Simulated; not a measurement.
# CuAgO2: parallel and opposed starts, part 2 of 2

Does CuAgO2 prefer parallel or opposed moments?

Plane-wave spin-polarised DFT; first run at PBEsol with U = 6 eV on Cu d; each input names its own settings.

So far, largest site moment (μB): step 2 (run 1 (ferro +)) 0.743; step 3 (order 2, typed as antiferro q=(0,0,1/2) +−) 0.713.

### Step 4. Start 3: antiferro q=(1/2,1/2,1/2) +−

Level of this step: PBEsol with U = 6 eV on Cu d; plane-wave spin-polarised DFT, collinear, PAW, self-consistent single point; PAW set soft_1.

The density is converged from the given moments; the state reached depends on that start.

The shells start from the occupation matrices of the lowest run so far, in the hope that the orders share one orbital state.

The cell is doubled to 8 atoms to hold this order.

This run holds the same structure in another cell (a 6.440 → 12.881 Å, b 6.440 → 12.517 Å, c 12.881 → 12.517 Å, α 27.3 → 13.9°, β 27.3 → 13.6°, γ 27.3 → 13.6°).

Contents of input.yaml:

```yaml
crystal:
  lattice:
    - [3.039101, 1.7546257804, 12.3933333334]
    - [0.0, 1.7546257804, 12.3933333334]
    - [1.5195505, -0.8773128902, 12.3933333334]
  atoms:
    - { symbol: Cu, position: [0.75, 0.5, 0.5], spin: 1.0 }
    - { symbol: Cu, position: [0.25, 0.5, 0.5], spin: -1.0 }
    - { symbol: Ag, position: [0.0, 0.0, 0.0] }
    - { symbol: Ag, position: [0.5, 0.0, 0.0] }
    - { symbol: O, position: [0.9444, 0.1112, 0.1112] }
    - { symbol: O, position: [0.4444, 0.1112, 0.1112] }
    - { symbol: O, position: [0.5556, 0.8888, 0.8888] }
    - { symbol: O, position: [0.0556, 0.8888, 0.8888] }
magnetization:
  spin_polarized: true
kpoints:
  mp_grid: { grid: [5, 10, 10] }
hamiltonian:
  xc: pbesol
  hubbard:
    occupation_matrices:
      a0_more:
        matrix:
          - [0.9971, 0.0, 0.0, 0.0, 0.0]
          - [0.0, 0.9941, 0.0, 0.0, -0.0035]
          - [0.0, 0.0, 0.9941, -0.0035, 0.0]
          - [0.0, 0.0, -0.0035, 0.994, 0.0]
          - [0.0, -0.0035, 0.0, 0.0, 0.994]
      a0_less:
        matrix:
          - [0.9949, 0.0, 0.0, 0.0, 0.0]
          - [0.0, 0.7948, 0.0, 0.0, -0.1559]
          - [0.0, 0.0, 0.7948, -0.1559, 0.0]
          - [0.0, 0.0, -0.1559, 0.8737, 0.0]
          - [0.0, -0.1559, 0.0, 0.0, 0.8737]
    sites:
      - { site: 0, l: d, u_eff: 6.0, starting_ns: [{ spin: up, occupation_matrix: a0_more }, { spin: down, occupation_matrix: a0_less }] }
      - { site: 1, l: d, u_eff: 6.0, starting_ns: [{ spin: up, occupation_matrix: a0_less }, { spin: down, occupation_matrix: a0_more }] }
    projectors: ortho-atomic
  pseudopotentials: { kind: paw, paw: { folder: soft_1 }, xc_functional: pbe }
scf:
  occupations: { method: fermi_dirac, width: 0.05 }
  lower_state_search: "off"
checkpoint:
  write: ground.run
  compress: false
  write_wavefunctions: false
  write_every: 100000
```

Launch:

```
dft run input.yaml --threads 4 --pin off --max-ram 8192MiB --backend cpu --events-out ev --progress --plain --runs-dir out
```

Numbers of over 12 decimals in the logs are rounded to 6 here.

The program printed:

```text
[...]
Crystal: 8 atoms, lattice volume = 99.131 Å³
Basis set: ecut = 420 eV, 1931 PW (Γ), FFT grids on a1−a3, a2−a3, a3
Bands: 62, of which v1, the nominal top of the filled ones, is band 50 counted from 1 (49 counted from 0)
Symmetry: 12 space group operations
[...]
k-points: 58 of 500
[...]
Starting moments: Σ|m| = 2 μB on 2 of 8 sites
[...]
Free energy (F): -30454.904137 eV
[...]
Internal energy: -30454.886476 eV  (E = F + TS)
E sigma→0 (E₀):  -30454.895307 eV
Entropy (-TS):   -0.017661 eV (-2.208 meV/atom)
Fermi energy:    10.202529 eV
[...]
--- Specified on-site occupations, and those of the state reported ---
  electrons in the specified blocks: 18.6104 specified, 18.6028 found
[...]
Occupation matrices written to <dir>
[key lines of the parts left out:]
SCF converged after 21 iterations
Magnetization: 0.0000 μB (50.0000 up, 50.0000 down)
```

The job ended after 5.5 s (4 threads of Intel Xeon 6975P-C (Granite Rapids), shared host; peak memory 0.88 GiB; 20 s of CPU time).

Site moment by atom:

```
atom  site moment (μB)
 Cu1             0.750
 Cu2            -0.750
 Ag3             0.000
 Ag4             0.000
  O5            -0.466
  O6             0.466
  O7            -0.466
  O8             0.466
```

The run ends antiferromagnetic, with moments up to 0.750 μB, 0.273 meV an atom below the first run in free energy.

### Step 5. Order 4, typed as antiferro q=(0,1/2,1/2) +−

The density is converged from the given moments; the state reached depends on that start.

To compare like with like, the orbital state of the lowest run so far is carried over.

The cell is doubled to 8 atoms to hold this order.

This run holds the same structure in another cell (a 12.881 → 6.440 Å, b 12.517 → 12.881 Å, α 13.9 → 13.6°, β 13.6 → 23.9°, γ 13.6 → 27.3°).

Contents of input.yaml:

```yaml
crystal:
  lattice:
    - [1.5195505, 0.8773128902, 6.1966666667]
    - [-3.039101, 1.7546257804, 12.3933333334]
    - [-1.5195505, -0.8773128902, 12.3933333334]
  atoms:
    - { symbol: Cu, position: [0.5, 0.0, 0.5], spin: 1.0 }
    - { symbol: Cu, position: [0.5, 0.5, 0.5], spin: -1.0 }
    - { symbol: Ag, position: [0.0, 0.0, 0.0] }
    - { symbol: Ag, position: [0.0, 0.5, 0.0] }
    - { symbol: O, position: [0.1112, 0.0, 0.1112] }
    - { symbol: O, position: [0.1112, 0.5, 0.1112] }
    - { symbol: O, position: [0.8888, 0.0, 0.8888] }
    - { symbol: O, position: [0.8888, 0.5, 0.8888] }
magnetization:
  spin_polarized: true
kpoints:
  mp_grid: { grid: [10, 5, 10] }
hamiltonian:
  xc: pbesol
  hubbard:
    occupation_matrices:
      a0_more:
        matrix:
          - [0.9971, 0.0, 0.0, 0.0, 0.0]
          - [0.0, 0.9945, 0.0, 0.0, -0.0032]
          - [0.0, 0.0, 0.9945, -0.0032, 0.0]
          - [0.0, 0.0, -0.0032, 0.9944, 0.0]
          - [0.0, -0.0032, 0.0, 0.0, 0.9944]
      a0_less:
        matrix:
          - [0.995, 0.0, 0.0, 0.0, 0.0]
          - [0.0, 0.7934, 0.0, 0.0, -0.1576]
          - [0.0, 0.0, 0.7934, -0.1576, 0.0]
          - [0.0, 0.0, -0.1576, 0.8724, 0.0]
          - [0.0, -0.1576, 0.0, 0.0, 0.8724]
    sites:
      - { site: 0, l: d, u_eff: 6.0, starting_ns: [{ spin: up, occupation_matrix: a0_more }, { spin: down, occupation_matrix: a0_less }] }
      - { site: 1, l: d, u_eff: 6.0, starting_ns: [{ spin: up, occupation_matrix: a0_less }, { spin: down, occupation_matrix: a0_more }] }
    projectors: ortho-atomic
  pseudopotentials: { kind: paw, paw: { folder: soft_1 }, xc_functional: pbe }
scf:
  occupations: { method: fermi_dirac, width: 0.05 }
  lower_state_search: "off"
checkpoint:
  write: ground.run
  compress: false
  write_wavefunctions: false
  write_every: 100000
```

The program printed:

```text
[...]
Crystal: 8 atoms, lattice volume = 99.131 Å³
Basis set: ecut = 420 eV, 1925 PW (Γ), FFT grids on a1, a2−a3, −2a1+a3
Bands: 62, of which v1, the nominal top of the filled ones, is band 50 counted from 1 (49 counted from 0)
Symmetry: 4 space group operations
[...]
k-points: 156 of 500
[...]
Starting moments: Σ|m| = 2 μB on 2 of 8 sites
[...]
Free energy (F): -30454.795812 eV
[...]
Internal energy: -30454.766508 eV  (E = F + TS)
E sigma→0 (E₀):  -30454.781160 eV
Entropy (-TS):   -0.029304 eV (-3.663 meV/atom)
Fermi energy:    10.388633 eV
[...]
--- Specified on-site occupations, and those of the state reported ---
  electrons in the specified blocks: 18.6030 specified, 18.6012 found
[...]
Occupation matrices written to <dir>
[key lines of the parts left out:]
SCF converged after 26 iterations
Magnetization: 0.0000 μB (50.0000 up, 50.0000 down)
```

The job ended after 16 s (4 threads; peak memory 1.5 GiB; 63 s of CPU time).

The run ends antiferromagnetic, with moments up to 0.707 μB, 13.3 meV an atom above the first run in free energy.

### Step 6. Order 5, typed as ferro +

An open shell under U can end in several orbital states, so this order is run again from the occupation matrices of the lowest run so far.

Contents of input.yaml:

```yaml
crystal:
  lattice:
    - [1.5195505, 0.8773128902, 6.1966666667]
    - [-1.5195505, 0.8773128902, 6.1966666667]
    - [0.0, -1.7546257804, 6.1966666667]
  atoms:
    - { symbol: Cu, position: [0.5, 0.5, 0.5], spin: 1.0 }
    - { symbol: Ag, position: [0.0, 0.0, 0.0] }
    - { symbol: O, position: [0.1112, 0.1112, 0.1112] }
    - { symbol: O, position: [0.8888, 0.8888, 0.8888] }
magnetization:
  spin_polarized: true
kpoints:
  mp_grid: { grid: [10, 10, 10] }
hamiltonian:
  xc: pbesol
  hubbard:
    occupation_matrices:
      a0_more:
        matrix:
          - [0.9971, 0.0, 0.0, 0.0, 0.0]
          - [0.0, 0.9945, 0.0, 0.0, -0.0032]
          - [0.0, 0.0, 0.9945, -0.0032, 0.0]
          - [0.0, 0.0, -0.0032, 0.9944, 0.0]
          - [0.0, -0.0032, 0.0, 0.0, 0.9944]
      a0_less:
        matrix:
          - [0.995, 0.0, 0.0, 0.0, 0.0]
          - [0.0, 0.7934, 0.0, 0.0, -0.1576]
          - [0.0, 0.0, 0.7934, -0.1576, 0.0]
          - [0.0, 0.0, -0.1576, 0.8724, 0.0]
          - [0.0, -0.1576, 0.0, 0.0, 0.8724]
    sites:
      - { site: 0, l: d, u_eff: 6.0, starting_ns: [{ spin: up, occupation_matrix: a0_more }, { spin: down, occupation_matrix: a0_less }] }
    projectors: ortho-atomic
  pseudopotentials: { kind: paw, paw: { folder: soft_1 }, xc_functional: pbe }
scf:
  occupations: { method: fermi_dirac, width: 0.05 }
  lower_state_search: "off"
checkpoint:
  write: ground.run
  compress: false
  write_wavefunctions: false
  write_every: 100000
```

The program printed:

```text
[...]
Crystal: 4 atoms, lattice volume = 49.565 Å³
Basis set: ecut = 420 eV, 951 PW (Γ), FFT grids on a1−a3, a2−a3, a3
Bands: 31, of which v1, the nominal top of the filled ones, is band 25 counted from 1 (24 counted from 0)
Symmetry: 12 space group operations
[...]
k-points: 116 of 1000
[...]
Starting moments: Σ|m| = 1 μB on 1 of 4 sites
[...]
Free energy (F): -15227.450978 eV
[...]
Internal energy: -15227.439436 eV  (E = F + TS)
E sigma→0 (E₀):  -15227.445207 eV
Entropy (-TS):   -0.011541 eV (-2.885 meV/atom)
Fermi energy:    10.261994 eV
[...]
--- Specified on-site occupations, and those of the state reported ---
  electrons in the specified blocks: 9.3015 specified, 9.3055 found
[...]
Occupation matrices written to <dir>
[key lines of the parts left out:]
SCF converged after 22 iterations
Magnetization: 1.7904 μB (25.8952 up, 24.1048 down)
```

Wall time 4.5 s (4 threads); peak memory 0.59 GiB; 17 s of CPU time.

The run ends ferromagnetic, with moments up to 0.743 μB.

It ends on the same state as the earlier run of this order.

### Step 7. Start 6: antiferro q=(0,0,1/2) +−

An open shell under U can end in several orbital states, so this order is run again from the occupation matrices of the lowest run so far.

input.yaml: that of step 6 with these lines changed.

```diff
@@ -4,8 +4,12 @@
     - [-1.5195505, 0.8773128902, 6.1966666667]
-    - [0.0, -1.7546257804, 6.1966666667]
+    - [0.0, -3.5092515608, 12.3933333334]
   atoms:
-    - { symbol: Cu, position: [0.5, 0.5, 0.5], spin: 1.0 }
+    - { symbol: Cu, position: [0.5, 0.5, 0.25], spin: 1.0 }
+    - { symbol: Cu, position: [0.5, 0.5, 0.75], spin: -1.0 }
     - { symbol: Ag, position: [0.0, 0.0, 0.0] }
-    - { symbol: O, position: [0.1112, 0.1112, 0.1112] }
-    - { symbol: O, position: [0.8888, 0.8888, 0.8888] }
+    - { symbol: Ag, position: [0.0, 0.0, 0.5] }
+    - { symbol: O, position: [0.1112, 0.1112, 0.0556] }
+    - { symbol: O, position: [0.1112, 0.1112, 0.5556] }
+    - { symbol: O, position: [0.8888, 0.8888, 0.4444] }
+    - { symbol: O, position: [0.8888, 0.8888, 0.9444] }
 magnetization:
@@ -13,3 +17,3 @@
 kpoints:
-  mp_grid: { grid: [10, 10, 10] }
+  mp_grid: { grid: [10, 10, 5] }
 hamiltonian:
@@ -34,2 +38,3 @@
       - { site: 0, l: d, u_eff: 6.0, starting_ns: [{ spin: up, occupation_matrix: a0_more }, { spin: down, occupation_matrix: a0_less }] }
+      - { site: 1, l: d, u_eff: 6.0, starting_ns: [{ spin: up, occupation_matrix: a0_less }, { spin: down, occupation_matrix: a0_more }] }
     projectors: ortho-atomic
```

The program printed:

```text
[...]
Crystal: 8 atoms, lattice volume = 99.131 Å³
Basis set: ecut = 420 eV, 1917 PW (Γ), FFT grids on a1−a2, a2, −a1−a2+a3
Bands: 62, of which v1, the nominal top of the filled ones, is band 50 counted from 1 (49 counted from 0)
Symmetry: 4 space group operations
[...]
k-points: 141 of 500
[...]
Starting moments: Σ|m| = 2 μB on 2 of 8 sites
[...]
Free energy (F): -30454.817421 eV
[...]
Internal energy: -30454.795030 eV  (E = F + TS)
E sigma→0 (E₀):  -30454.806226 eV
Entropy (-TS):   -0.022391 eV (-2.799 meV/atom)
Fermi energy:    10.333175 eV
[...]
--- Specified on-site occupations, and those of the state reported ---
  electrons in the specified blocks: 18.6030 specified, 18.6007 found
[...]
Occupation matrices written to <dir>
[key lines of the parts left out:]
SCF converged after 24 iterations
Magnetization: 0.0000 μB (50.0000 up, 50.0000 down)
```

Run time: 14 s. Hardware: 4 threads; peak memory 1.4 GiB; 55 s of CPU time.

The run ends antiferromagnetic, with moments up to 0.713 μB, 10.6 meV an atom above the first run in free energy.

It ends on the same state as the earlier run of this order.

### Step 8. Ranking

Lowest of the starts tried; no proof of the ground state. Ranking, by row:

```
                 typed order        final state  order kept  energy over the lowest (meV an atom)  energy (meV a magnetic atom)  largest moment (μB)  net moment (μB a cell)  atoms
antiferro q=(1/2,1/2,1/2) +-  antiferromagnetic         yes                                     0                             0                 0.75                       0      8
                     ferro +      ferromagnetic         yes                                 0.273                         1.091                0.743                    1.79      4
    antiferro q=(0,0,1/2) +-  antiferromagnetic         yes                                 10.84                         43.36                0.713                       0      8
  antiferro q=(0,1/2,1/2) +-  antiferromagnetic         yes                                 13.54                         54.16                0.707                       0      8
```

### Step 9. Against a Heisenberg model

Couplings from a run on the lowest state (constrained moments), the nearest shells, then any above a tenth of the largest J:

```
 pair  distance (Å)  mean J (meV)  range within the shell (meV)
Cu–Cu          3.04          6.18                             0
Cu–Cu          5.26         -1.08                             0
Cu–Cu          6.08         -5.07                             0
Cu–Cu          6.44         0.169                             0
Cu–Cu          7.12        -0.376                             0
Cu–Cu          7.74       -0.0524                             0
Cu–Cu          8.04        -0.175                             0
Cu–Cu          8.86       -0.0817                             0
Cu–Cu          9.12          1.04                             0
```

With E = −Σ J e·e over ordered pairs, summed pair by pair out to 11.16 Å, the orders cost (meV a magnetic atom):

```
                 typed order  self-consistent  from the couplings
antiferro q=(1/2,1/2,1/2) +-              0.0                 0.0
                     ferro +              1.1                 6.7
    antiferro q=(0,0,1/2) +-             43.4                48.8
  antiferro q=(0,1/2,1/2) +-             54.2                54.3
```

### Step 10. Results

- lowest state found: antiferromagnetic (typed antiferro q=(1/2,1/2,1/2) +−)
- largest site moment in that state: 0.750 μB
- net moment a cell in that state: 0 μB
- next state: ferromagnetic, 1.09 meV a magnetic atom higher

In words: Of the runs that finished, the antiferromagnetic state from the start «antiferro q=(1/2,1/2,1/2) +−» lies lowest, with moments up to 0.750 μB, 1.1 meV a magnetic atom below the next, a ferromagnetic state. The two lowest states lie so close that the mesh, the functional or spin–orbit coupling could swap them. The moments on Cu change by no more than 6 % between the orders, so they keep their size. A coupling run on the lowest state with moments reads a negative rotation (-43 meV a cell at q = (0.00, 0.10, 0.30) of its cell, a point of a coarse mesh), so another order, collinear or not, may lie lower; for orders in the ranking the self-consistent energies outweigh this reading. The couplings rank the orders as the self-consistent runs do; the largest miss is 5.58 meV, on an order at 1.09 meV. These are free energies at a smearing of 0.05 eV; extrapolated to zero width the step to the next state is 2.45 meV a magnetic atom.

To bear in mind: Only free energies at a smearing of 0.05 eV are compared; with states at the Fermi level the differences shift at zero width. Only 4 distinct end states were reached, which is no proof of the ground state: further patterns and wavevectors are not in the ranking. The cell is a database entry; whether it is the phase that this substance takes at low temperature was not checked, so the results belong to this structure alone. The program's own search for lower states was off in the run that this rests on. This state has no gap, for one spin at least. Whether the real crystal is a metal was not checked: correlation or a distortion that this level or cell lacks can open a gap in such compounds, and a U can create order in a metal.

[Logs and program files are shortened in this print: banners, set-up blocks, solver, clock and traceback lines can be left out without a mark of their own.]

[Logs are printed without paths, hosts, clocks, repeated set-up lines and the standing remarks that a program may print on its own settings, such as how far it seeks lower states.]

[Hosts, paths, dates, database ids (printed as entryN), source tags and the programs' standing remarks are cut or masked in the printed files.]

[Where a cell is said to come from a database of computed structures, the database is the Materials Project.]
